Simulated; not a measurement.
## Eu in Cmcm, not its usual structure: parallel and opposed starts

Aim: find out whether Eu in Cmcm, not its usual structure carries moments, and which collinear order costs least.

Main program and level: unnamed code; PBEsol with U = 7.8 eV on Eu f; plane-wave spin-polarised DFT, collinear, default PAW files, self-consistent single point.

This is not the structure that Eu takes at ambient pressure and room temperature (bcc); it is a model or a phase of other conditions.

## 1. Starting point

Symmetry: Cmcm, No. 63, orthorhombic system. Conventional cell: a = 3.994 Å, b = 6.959 Å, c = 6.341 Å, α = 90.00°, β = 90.00°, γ = 90.00°. Nearest to Eu lie 12 Eu at 3.90 to 4.01 Å.

Structure file:

```cif
data_structure
_symmetry_space_group_name_H-M 'P 1'
_symmetry_Int_Tables_number 1
_cell_length_a 4.0121
_cell_length_b 4.0121
_cell_length_c 6.3407
_cell_angle_alpha 90.000
_cell_angle_beta 90.000
_cell_angle_gamma 120.295
_cell_volume 88.13
loop_
_atom_site_label
_atom_site_type_symbol
_atom_site_fract_x
_atom_site_fract_y
_atom_site_fract_z
_atom_site_occupancy
Eu1 Eu 0.83687 0.16313 0.25000 1
Eu2 Eu 0.16313 0.83687 0.75000 1
```

## 2. Start 1: ferro ++

The first start has every moment pointing the same way.

Contents of input.yaml:

```yaml
crystal:
  lattice:
    - [1.99706651, -3.47970938, 0.0]
    - [1.99706651, 3.47970938, 0.0]
    - [0.0, 0.0, 6.34072505]
  atoms:
    - { symbol: Eu, position: [0.83686714, 0.16313286, 0.25], spin: 7.0 }
    - { symbol: Eu, position: [0.16313286, 0.83686714, 0.75], spin: 7.0 }
magnetization:
  spin_polarized: true
kpoints:
  mp_grid: { grid: [10, 10, 6] }
hamiltonian:
  xc: pbesol
  hubbard: { sites: [{ species: Eu, l: f, u_eff: 7.8 }] }
scf:
  occupations: { method: fermi_dirac, width: 0.05 }
  lower_state_search: "off"
checkpoint:
  write: ground.run
  compress: false
  write_wavefunctions: false
  write_every: 100000
```

Started as:

```console
$ dft run input.yaml --threads 2 --pin off --max-ram 5120MiB --backend cpu --events-out ev --progress --plain --runs-dir out
```

Numbers of over 12 decimals in the logs are rounded to 6 here.

The program printed:

```text
Eu: projections on atomic orbitals take those of the free atom [Kr 4d10] 4f7 5s2 5p6 5d0 6s2, of charge +0.00 (hamiltonian.pseudopotentials.projection_atoms); the dataset's partial waves leave at most 1.0e-3 of an orbital's norm unspanned inside its sphere
band count auto-derived: 30, from the close of a first SCF at 29 (N_el = 34.0; filled up to band 17; 29 by the electrons, moments and atoms)
Engine: dft, aarch64-unknown-linux-gnu
Pseudopotentials: kind: paw
Pseudopotential: Eu, paw, valence charge 17, recommended cutoff 420 eV (normal), Eu.paw
Functional definition: PBEsol
  exchange = pbesol_x
  correlation = pbesol_c
Crystal: 2 atoms, lattice volume = 88.126 Å³
Basis set: ecut = 420 eV, 1741 PW (Γ)
Bands: 29, of which v1, the nominal top of the filled ones, is band 17 counted from 1 (16 counted from 0)
Symmetry: 8 space group operations
Space group: Cmcm (ITA 63), of the structure as read, at distance tolerance 4.5e-5 Å
Magnetic group: BNS 63.457 (UNI 555), of the structure as read, at distance tolerance 4.5e-5 Å
k-points: 124 of 600
Non-local potential: Eu, projectors of the file, l = 0: 3, l = 1: 2, l = 2: 2, l = 3: 3
PAW form: soft (Blöchl's): semilocal exchange-correlation on the pseudo side does not see the compensation charge
PAW frozen core: Eu, regenerated for the run's functional, and the local potential with it (the file was generated under x = pbe(κ = 0.804, μ = 0.219515), c = pbe(β = 0.066725))
PAW one-centre angular grid: Eu, 590 points (default); XC on 64 Gauss nodes
Initial density: superposition of atomic densities (chi_scale 0.1, normalization cell)
Starting moments: Σ|m| = 14 μB on 2 of 2 sites
Initial wavefunctions: pseudopotential atomic-orbital guess
Functional: x = pbesol(κ = 0.804, μ = 0.123457), c = pbesol(β = 0.046)
SCF iter   1: F=—  HF=-17324.972630 eV  |F-HF|=—  |Δ(HF+E_count)|=         —  Δρ=3.09e-1 (↑3.09e-1 ↓2.32e-1)  dr2=4.98e0  dr2_m=5.91e1  M=16.121 μB ∫|m|=16.121 μB  β_m=1.00  ethr=3.10e-3  ⟨swp⟩=5.2  Hψ=24314  notcnv=0
preconditioner: auto → Kerker (q_TF=auto, 2.328 Å⁻¹)  [metal: Δε(μ)=0.002 eV  Ē_g=11.518 eV  σ=0.050 eV  W_gap=0.01  n_scr=22 (ndim 8)  ℏωp=19.4 eV  f_vac=0.000  D(μ)=3.52/eV (n_scr^D=34)]
spin=Collinear: Kerker preconditioning applied to the charge; magnetization (m = ρ↑ − ρ↓) channel mixes plain (no charge-response kernel on spin).
SCF iter   2: F=—  HF=-17312.176547 eV  |F-HF|=—  |Δ(HF+E_count)|=    1.28e1  Δρ=5.50e-2 (↑5.50e-2 ↓1.99e-2)  dr2=1.20e0  dr2_m=1.07e0  M=15.811 μB ∫|m|=15.811 μB  β_m=1.00  ethr=3.10e-3  ⟨swp⟩=3.8  Hψ=20862  notcnv=0  defer=330
SCF iter   3: F=—  HF=-17316.702403 eV  |F-HF|=—  |Δ(HF+E_count)|=    4.53e0  Δρ=1.19e-2 (↑1.19e-2 ↓3.31e-3)  dr2=1.83e-1  dr2_m=2.15e-2  M=15.581 μB ∫|m|=15.581 μB  β_m=1.00  ethr=3.10e-3  ⟨swp⟩=5.5  Hψ=23194  notcnv=0  defer=331
SCF iter   4: F=—  HF=-17322.052661 eV  |F-HF|=—  |Δ(HF+E_count)|=    5.35e0  Δρ=8.74e-3 (↑8.74e-3 ↓2.97e-3)  dr2=2.40e-2  dr2_m=2.30e-2  M=15.420 μB ∫|m|=15.420 μB  β_m=0.30  ethr=5.39e-4  ⟨swp⟩=5.7  Hψ=22619  notcnv=0  defer=348
SCF iter   5: F=—  HF=-17325.688408 eV  |F-HF|=—  |Δ(HF+E_count)|=    3.64e0  Δρ=5.46e-3 (↑4.30e-3 ↓5.46e-3)  dr2=3.53e-3  dr2_m=1.72e-2  M=15.365 μB ∫|m|=15.365 μB  β_m=0.30  ethr=7.07e-5  ⟨swp⟩=3.6  Hψ=17358  notcnv=0  defer=340
SCF iter   6: F=—  HF=-17327.083097 eV  |F-HF|=—  |Δ(HF+E_count)|=    1.39e0  Δρ=6.29e-3 (↑6.29e-3 ↓5.20e-3)  dr2=2.30e-3  dr2_m=2.58e-2  M=15.321 μB ∫|m|=15.321 μB  β_m=0.30  ethr=1.04e-5  ⟨swp⟩=4.9  Hψ=20595  notcnv=0  defer=371
SCF iter   7: F=—  HF=-17327.795217 eV  |F-HF|=—  |Δ(HF+E_count)|=   7.12e-1  Δρ=4.78e-3 (↑4.27e-3 ↓4.78e-3)  dr2=4.29e-4  dr2_m=1.64e-2  M=15.298 μB ∫|m|=15.298 μB  β_m=0.30  ethr=6.76e-6  ⟨swp⟩=3.7  Hψ=16473  notcnv=0  defer=365
SCF iter   8: F=—  HF=-17328.087434 eV  |F-HF|=—  |Δ(HF+E_count)|=   2.92e-1  Δρ=3.79e-3 (↑3.79e-3 ↓3.78e-3)  dr2=4.12e-5  dr2_m=1.16e-2  M=15.276 μB ∫|m|=15.276 μB  β_m=0.30  ethr=1.26e-6  ⟨swp⟩=4.2  Hψ=16946  notcnv=0  defer=365
SCF iter   9: F=—  HF=-17328.231390 eV  |F-HF|=—  |Δ(HF+E_count)|=   1.44e-1  Δρ=3.10e-3 (↑2.94e-3 ↓3.10e-3)  dr2=8.86e-5  dr2_m=7.35e-3  M=15.260 μB ∫|m|=15.260 μB  β_m=0.30  ethr=1.21e-7  ⟨swp⟩=3.2  Hψ=19282  notcnv=0  defer=363
SCF iter  10: F=—  HF=-17328.303242 eV  |F-HF|=—  |Δ(HF+E_count)|=   7.19e-2  Δρ=2.90e-3 (↑2.90e-3 ↓2.33e-3)  dr2=2.41e-4  dr2_m=5.49e-3  M=15.244 μB ∫|m|=15.244 μB  β_m=0.30  ethr=1.21e-7  ⟨swp⟩=4.2  Hψ=20515  notcnv=0  defer=365
Mixer restart at iter 10: flushing history
spin-set hold released at iteration 10 (site moments contracting): the magnetisation degrees of freedom join the quasi-Newton model from the next iteration; the mixer history was flushed
SCF iter  11: F=—  HF=-17328.339119 eV  |F-HF|=—  |Δ(HF+E_count)|=   3.59e-2  Δρ=1.96e-3 (↑1.96e-3 ↓1.90e-3)  dr2=7.43e-6  dr2_m=3.00e-3  M=15.233 μB ∫|m|=15.233 μB  β_m=0.65  ethr=1.21e-7  ⟨swp⟩=3.5  Hψ=16094  notcnv=0  defer=364
SCF iter  12: F=—  HF=-17328.377213 eV  |F-HF|=—  |Δ(HF+E_count)|=   3.81e-2  Δρ=1.14e-3 (↑1.14e-3 ↓2.82e-4)  dr2=5.48e-4  dr2_m=3.90e-4  M=15.192 μB ∫|m|=15.192 μB  β_m=0.54  ethr=2.19e-8  ⟨swp⟩=4.4  Hψ=23132  notcnv=0  defer=365
SCF iter  13: F=—  HF=-17328.376823 eV  |F-HF|=—  |Δ(HF+E_count)|=   3.90e-4  Δρ=3.24e-4 (↑3.24e-4 ↓2.84e-4)  dr2=1.46e-5  dr2_m=7.32e-5  M=15.191 μB ∫|m|=15.191 μB  β_m=0.77  ethr=2.19e-8  ⟨swp⟩=3.6  Hψ=17787  notcnv=0  defer=360
SCF iter  14: F=—  HF=-17328.376948 eV  |F-HF|=—  |Δ(HF+E_count)|=   1.25e-4  Δρ=8.25e-5 (↑8.25e-5 ↓6.38e-5)  dr2=8.04e-6  dr2_m=3.62e-6  M=15.179 μB ∫|m|=15.179 μB  β_m=0.88  ethr=2.19e-8  ⟨swp⟩=2.6  Hψ=12436  notcnv=0  defer=360
SCF iter  15: F=—  HF=-17328.376967 eV  |F-HF|=—  |Δ(HF+E_count)|=   1.91e-5  Δρ=3.89e-5 (↑3.89e-5 ↓2.77e-5)  dr2=3.25e-6  dr2_m=5.88e-7  M=15.174 μB ∫|m|=15.174 μB  β_m=0.94  ethr=2.19e-8  ⟨swp⟩=2.4  Hψ=9895  notcnv=0  defer=360
SCF iter  16: F=-17328.376970 eV  HF=-17328.376970 eV  |F-HF|=1.66e-7  |Δ(HF+E_count)|=   3.26e-6  Δρ=7.45e-6 (↑7.45e-6 ↓7.20e-6)  dr2=3.30e-8  dr2_m=3.80e-8  M=15.169 μB ∫|m|=15.169 μB  ethr=2.94e-10  ⟨swp⟩=11.4  Hψ=48194  notcnv=0
SCF 1, on 29 bands, converged in 16 iterations: F = -17328.376970 eV; the run's SCF on all bands comes behind
  greatest PAW one-centre occupation: 1.002 electrons in one spin orbital (limit 2), on the Eu atom at site 1 (counted from 0), in its partial waves of l = 0
The result of the SCF on 29 bands, without forces or a stress, told ahead of the SCF on all bands, whose result is the run's:
SCF converged after 16 iterations
Magnetization: 15.1687 μB (24.5843 up, 9.4157 down)
Absolute magnetization: 15.1687 μB (∫|ρ↑−ρ↓|, with the PAW one-centre terms)
Spin contamination: 0.0079 ħ² per cell (⟨S²⟩ above its minimum at these occupations)
Per-site moments (μB) at R_I (Å): [(7.260532, 1.608587), (7.260532, 1.608587)]
Free energy (F): -17328.376970 eV
Harris-Foulkes:  -17328.376970 eV  (|F-HF|=1.66e-7)
Internal energy: -17328.353567 eV  (E = F + TS)
E sigma→0 (E₀):  -17328.365269 eV
Entropy (-TS):   -0.023404 eV (-11.702 meV/atom)
Fermi energy:    8.450939 eV
--- Per-component energies (eV) ---
  E_band       = -147.098836
  E_kinetic    = 696.035448
  E_local      = -4426.558010  (includes V_loc(G=0)·N_el)
  E_nonlocal   = 971.124622
  E_hartree    = 1763.689821
  E_xc         = -346.305157
  E_vxc        = -397.532532  (∫ρ·V_xc dr)
  E_hubbard    = 0.132904  (on-site DFT+U / exact-exchange correction)
  E_vhub       = -54.216649  (the Hubbard potential's part of the band-sum identity)
  E_paw        = -12585.275753  (= ΣΔE_a)
  E_vpaw       = -463.337449  (= ΣTr[D̂ρ^β])
  E_aug_tail   = -0.000000  (compensation charges beyond the density's cutoff)
  E_ewald      = -3402.371105
  E_core_change = 1.173662  (= ΣΔE_core)
  E_smearing   = -0.023404  (= −TS)
  E_closure    = -0.000000  (closes the sum)
  Σ components = -17328.376970   (vs F -17328.376970, Δ=0.00e0)
--- Band table (eV; the first three rows and the last of 248) ---
  k-point 0 ↑: bands = [... 13 lower, 4.9747, 4.9907, 4.9962, 4.9992, 5.0142, 5.0187, 5.0743, 5.0807, ... 8 higher]
  k-point 1 ↑: bands = [... 13 lower, 4.9549, 4.9946, 4.9963, 5.0057, 5.0197, 5.0277, 5.0877, 5.0920, ... 8 higher]
  k-point 2 ↑: bands = [... 13 lower, 4.9553, 4.9646, 4.9668, 5.0024, 5.0582, 5.0648, 5.0993, 5.0998, ... 8 higher]
  k-point 123 ↓: bands = [... 13 lower, 10.6792, 12.3887, 12.3887, 14.6933, 14.6933, 15.0338, 15.0338, 15.8745, ... 8 higher]
Bands: 30, of which v1, the nominal top of the filled ones, is band 17 counted from 1 (16 counted from 0)
Initial density: handed on by an earlier stage of this run
Starting moments: Σ|m| = 14 μB on 2 of 2 sites; this step starts from the density that it was given
iter 1 solved again at ethr=2.00e-8 eV; its pass at ethr=3.10e-3 eV (dr2=6.81e-6 eV) is discarded
SCF iter   1: F=—  HF=-17328.376970 eV  |F-HF|=—  |Δ(HF+E_count)|=         —  Δρ=7.46e-6 (↑7.46e-6 ↓7.19e-6)  dr2=3.32e-8  dr2_m=3.78e-8  M=15.169 μB ∫|m|=15.169 μB  β_m=0.30  ethr=2.00e-8  ⟨swp⟩=6.1  Hψ=62275  notcnv=0
preconditioner: auto → Kerker (q_TF=auto, 2.328 Å⁻¹)  [metal: Δε(μ)=0.004 eV  Ē_g=14.421 eV  σ=0.050 eV  W_gap=0.02  n_scr=22 (ndim 8)  ℏωp=21.7 eV  f_vac=0.000  D(μ)=2.84/eV (n_scr^D=22)]
spin=Collinear: Kerker preconditioning applied to the charge; magnetization (m = ρ↑ − ρ↓) channel mixes plain (no charge-response kernel on spin).
SCF iter   2: F=-17328.376971 eV  HF=-17328.376970 eV  |F-HF|=1.26e-7  |Δ(HF+E_count)|=   3.75e-7  Δρ=6.10e-6 (↑6.03e-6 ↓6.10e-6)  dr2=1.84e-8  dr2_m=2.68e-8  M=15.169 μB ∫|m|=15.169 μB  ethr=9.77e-11  ⟨swp⟩=6.0  Hψ=24293  notcnv=0
SCF 2 converged in 2 iterations: F = -17328.376971 eV  dr2 = 1.84e-8
SCF converged after 18 iterations (16 of them on 29 bands)
Magnetization: 15.1689 μB (24.5844 up, 9.4156 down)
Absolute magnetization: 15.1689 μB (∫|ρ↑−ρ↓|, with the PAW one-centre terms)
Spin contamination: 0.0079 ħ² per cell (⟨S²⟩ above its minimum at these occupations)
Per-site moments (μB) at R_I (Å): [(7.260572, 1.608587), (7.260572, 1.608587)]
Free energy (F): -17328.376971 eV
Harris-Foulkes:  -17328.376970 eV  (|F-HF|=1.26e-7)
Internal energy: -17328.353564 eV  (E = F + TS)
E sigma→0 (E₀):  -17328.365267 eV
Entropy (-TS):   -0.023407 eV (-11.703 meV/atom)
Fermi energy:    8.450910 eV
--- Per-component energies (eV) ---
  E_band       = -147.099571
  E_kinetic    = 696.035863
  E_local      = -4426.559672  (includes V_loc(G=0)·N_el)
  E_nonlocal   = 971.124432
  E_hartree    = 1763.691105
  E_xc         = -346.305318
  E_vxc        = -397.532739  (∫ρ·V_xc dr)
  E_hubbard    = 0.132905  (on-site DFT+U / exact-exchange correction)
  E_vhub       = -54.216628  (the Hubbard potential's part of the band-sum identity)
  E_paw        = -12585.275435  (= ΣΔE_a)
  E_vpaw       = -463.336916  (= ΣTr[D̂ρ^β])
  E_aug_tail   = -0.000000  (compensation charges beyond the density's cutoff)
  E_ewald      = -3402.371105
  E_core_change = 1.173662  (= ΣΔE_core)
  E_smearing   = -0.023407  (= −TS)
  E_closure    = 0.000000  (closes the sum)
  Σ components = -17328.376971   (vs F -17328.376971, Δ=0.00e0)
--- Band table (eV; the first three rows and the last of 248) ---
  k-point 0 ↑: bands = [... 13 lower, 4.9747, 4.9907, 4.9961, 4.9992, 5.0142, 5.0187, 5.0742, 5.0807, ... 9 higher]
  k-point 1 ↑: bands = [... 13 lower, 4.9548, 4.9945, 4.9963, 5.0056, 5.0196, 5.0276, 5.0877, 5.0920, ... 9 higher]
  k-point 2 ↑: bands = [... 13 lower, 4.9553, 4.9645, 4.9667, 5.0023, 5.0582, 5.0647, 5.0993, 5.0998, ... 9 higher]
  k-point 123 ↓: bands = [... 13 lower, 10.6793, 12.3888, 12.3888, 14.6933, 14.6933, 15.0339, 15.0339, 15.8745, ... 9 higher]
Occupation matrices written to <dir>
```

Elapsed: 45 s, on 2 threads of Arm Neoverse V2, shared host; peak memory 0.77 GiB.

Site moment by atom:

```
atom  site moment (μB)
 Eu1              7.26
 Eu2              7.26
```

The run ends ferromagnetic, with moments up to 7.26 μB.

## 3. Run 2 (antiferro q=(0,1/2,0) +−−+)

Wavevectors q are in fractions of the reciprocal vectors of the first cell as typed.

Now an order with opposed moments, at the same cutoff and smearing.

This order needs a doubled cell of 4 atoms.

input.yaml, the sections that differ from step 2:

```yaml
crystal:
  lattice:
    - [1.99706651, -3.47970938, 0.0]
    - [3.99413302, 6.95941876, 0.0]
    - [0.0, 0.0, 6.34072505]
  atoms:
    - { symbol: Eu, position: [0.83686714, 0.08156643, 0.25], spin: 7.0 }
    - { symbol: Eu, position: [0.83686714, 0.58156643, 0.25], spin: -7.0 }
    - { symbol: Eu, position: [0.16313286, 0.41843357, 0.75], spin: -7.0 }
    - { symbol: Eu, position: [0.16313286, 0.91843357, 0.75], spin: 7.0 }
kpoints:
  mp_grid: { grid: [10, 5, 6] }
# magnetization, hamiltonian, scf, checkpoint: as in step 2
```

The program printed:

```text
[...]
Crystal: 4 atoms, lattice volume = 176.252 Å³
Basis set: ecut = 420 eV, 3467 PW (Γ)
Bands: 58, of which v1, the nominal top of the filled ones, is band 34 counted from 1 (33 counted from 0)
Symmetry: 4 space group operations
[...]
k-points: 104 of 300
[...]
Starting moments: Σ|m| = 28 μB on 4 of 4 sites
Starting magnetic order: antiferromagnet; a translation exchanges its spin sublattices: spin-degenerate at every k-point
[...]
SCF iter   1: F=—  HF=-34649.737495 eV  |F-HF|=—  |Δ(HF+E_count)|=         —  Δρ=2.74e-1 (↑2.74e-1 ↓2.74e-1)  dr2=9.84e0  dr2_m=1.18e2  M=0.000 μB ∫|m|=30.324 μB  β_m=1.00  ethr=3.10e-3  ⟨swp⟩=6.2  Hψ=23283  notcnv=0  defer=209
[...]
SCF iter  12: F=-34656.641684 eV  HF=-34656.641684 eV  |F-HF|=1.45e-8  |Δ(HF+E_count)|=   1.18e-7  Δρ=2.81e-6 (↑2.81e-6 ↓2.81e-6)  dr2=7.49e-8  dr2_m=3.49e-9  M=0.000 μB ∫|m|=29.272 μB  ethr=1.47e-10  ⟨swp⟩=34.7  Hψ=61249  notcnv=0
SCF 1, on 58 bands, converged in 12 iterations: F = -34656.641684 eV; the run's SCF on all bands comes behind
[...]
SCF converged after 12 iterations
Magnetization: 0.0000 μB (34.0000 up, 34.0000 down)
Absolute magnetization: 29.2719 μB (∫|ρ↑−ρ↓|, with the PAW one-centre terms)
[...]
Per-site moments (μB) at R_I (Å): [(7.132672, 1.608587), (-7.132672, 1.608587), (-7.132672, 1.608587), (7.132672, 1.608587)]
Free energy (F): -34656.641684 eV
[...]
Internal energy: -34656.599526 eV  (E = F + TS)
E sigma→0 (E₀):  -34656.620605 eV
Entropy (-TS):   -0.042158 eV (-10.539 meV/atom)
Fermi energy:    8.477893 eV
[...]
--- Band table (eV; the first three rows and the last of 208) ---
  k-point 0 ↑: bands = [... 30 lower, 5.1025, 7.1715, 7.4054, 8.0535, 8.3437, 8.9149, 9.5185, 10.4042, ... 20 higher]
  k-point 1 ↑: bands = [... 30 lower, 5.1017, 7.0092, 7.3528, 7.9998, 8.5591, 8.8463, 9.5279, 10.4328, ... 20 higher]
  k-point 2 ↑: bands = [... 30 lower, 5.1641, 6.5030, 7.3524, 7.7869, 8.9107, 8.9653, 9.6314, 10.1225, ... 20 higher]
  k-point 103 ↓: bands = [... 30 lower, 7.5995, 7.5995, 7.9670, 7.9670, 8.9920, 8.9920, 9.4016, 9.4016, ... 20 higher]
Bands: 59, of which v1, the nominal top of the filled ones, is band 34 counted from 1 (33 counted from 0)
[...]
SCF iter   2: F=-34656.641684 eV  HF=-34656.641684 eV  |F-HF|=1.57e-8  |Δ(HF+E_count)|=   6.88e-7  Δρ=2.41e-6 (↑2.41e-6 ↓2.41e-6)  dr2=5.37e-8  dr2_m=2.34e-9  M=0.000 μB ∫|m|=29.272 μB  ethr=1.11e-10  ⟨swp⟩=19.3  Hψ=34790  notcnv=0
SCF 2 converged in 2 iterations: F = -34656.641684 eV  dr2 = 5.37e-8
SCF converged after 14 iterations (12 of them on 58 bands)
Magnetization: 0.0000 μB (34.0000 up, 34.0000 down)
Absolute magnetization: 29.2720 μB (∫|ρ↑−ρ↓|, with the PAW one-centre terms)
[...]
Per-site moments (μB) at R_I (Å): [(7.132675, 1.608587), (-7.132675, 1.608587), (-7.132675, 1.608587), (7.132675, 1.608587)]
Free energy (F): -34656.641684 eV
[...]
Internal energy: -34656.599526 eV  (E = F + TS)
E sigma→0 (E₀):  -34656.620605 eV
Entropy (-TS):   -0.042158 eV (-10.539 meV/atom)
Fermi energy:    8.477898 eV
[...]
--- Band table (eV; the first three rows and the last of 208) ---
  k-point 0 ↑: bands = [... 30 lower, 5.1026, 7.1715, 7.4054, 8.0535, 8.3437, 8.9149, 9.5185, 10.4042, ... 21 higher]
  k-point 1 ↑: bands = [... 30 lower, 5.1018, 7.0092, 7.3528, 7.9998, 8.5591, 8.8463, 9.5279, 10.4328, ... 21 higher]
  k-point 2 ↑: bands = [... 30 lower, 5.1641, 6.5030, 7.3524, 7.7869, 8.9107, 8.9653, 9.6314, 10.1226, ... 21 higher]
  k-point 103 ↓: bands = [... 30 lower, 7.5995, 7.5995, 7.9670, 7.9670, 8.9920, 8.9920, 9.4016, 9.4016, ... 21 higher]
Occupation matrices written to <dir>
```

The job ended after 71 s (2 threads; peak memory 1.7 GiB; 2.3 min of CPU time).

Site moment by atom:

```
atom  site moment (μB)
 Eu1              7.13
 Eu2             -7.13
 Eu3             -7.13
 Eu4              7.13
```

The run ends antiferromagnetic, with moments up to 7.13 μB, 28.1 meV an atom above the first run in free energy.

## 4. Start 3: antiferro q=(0,1/2,1/2) +−+−

The density is converged from the given moments; the state reached depends on that start.

This order needs a doubled cell of 4 atoms.

This run holds the same structure in another cell (c 6.341 → 7.503 Å, α 90.0 → 57.7°, β 90.0 → 105.6°).

input.yaml, the sections that differ from step 3:

```yaml
crystal:
  lattice:
    - [1.99706651, -3.47970938, 0.0]
    - [3.99413302, 6.95941876, 0.0]
    - [1.99706651, 3.47970938, 6.34072505]
  atoms:
    - { symbol: Eu, position: [0.83686714, 0.95656643, 0.25], spin: 7.0 }
    - { symbol: Eu, position: [0.83686714, 0.45656643, 0.25], spin: -7.0 }
    - { symbol: Eu, position: [0.16313286, 0.04343357, 0.75], spin: 7.0 }
    - { symbol: Eu, position: [0.16313286, 0.54343357, 0.75], spin: -7.0 }
kpoints:
  mp_grid: { grid: [10, 6, 5] }
# magnetization, hamiltonian, scf, checkpoint: as in step 3
```

The program printed:

```text
[...]
Crystal: 4 atoms, lattice volume = 176.252 Å³
Basis set: ecut = 420 eV, 3465 PW (Γ)
Bands: 58, of which v1, the nominal top of the filled ones, is band 34 counted from 1 (33 counted from 0)
Symmetry: 2 space group operations
[...]
k-points: 152 of 300
[...]
Starting moments: Σ|m| = 28 μB on 4 of 4 sites
[...]
k-point 0 ↑: bands = [... 30 lower, 5.0737, 7.1882, 7.5051, 7.5151, 9.0638, 9.1414, 9.6074, 10.1936, ... 21 higher]
  k-point 1 ↑: bands = [... 30 lower, 5.0926, 6.9417, 7.3407, 7.8243, 8.8361, 8.9052, 9.5660, 10.3210, ... 21 higher]
  k-point 2 ↑: bands = [... 30 lower, 5.4125, 6.2432, 7.3697, 7.9900, 8.4166, 8.8333, 9.7336, 10.2073, ... 21 higher]
  k-point 151 ↓: bands = [... 30 lower, 7.3371, 7.5946, 8.0554, 8.4757, 8.7098, 8.8292, 9.0692, 9.2001, ... 21 higher]
Occupation matrices written to <dir>
[key lines of the parts left out:]
SCF converged after 14 iterations (12 of them on 58 bands)
Magnetization: 0.0000 μB (34.0000 up, 34.0000 down)
Free energy (F): -34656.610821 eV
Fermi energy:    8.488223 eV
```

The job ended after 1.8 min (2 threads; peak memory 2.4 GiB).

Site moment by atom:

```
atom  site moment (μB)
 Eu1              7.10
 Eu2             -7.10
 Eu3              7.10
 Eu4             -7.10
```

The run ends antiferromagnetic, with moments up to 7.10 μB, 35.8 meV an atom above the first run in free energy.

(Part 1 of 2 ends here.)

[Logs and program files are shortened in this print: banners, set-up blocks, solver, clock and traceback lines can be left out without a mark of their own.]

[Logs are printed without paths, hosts, clocks, repeated set-up lines and the standing remarks that a program may print on its own settings, such as how far it seeks lower states.]

[Hosts, paths, dates, database ids (printed as entryN), source tags and the programs' standing remarks are cut or masked in the printed files.]

[Where a cell is said to come from a database of computed structures, the database is the Materials Project.]
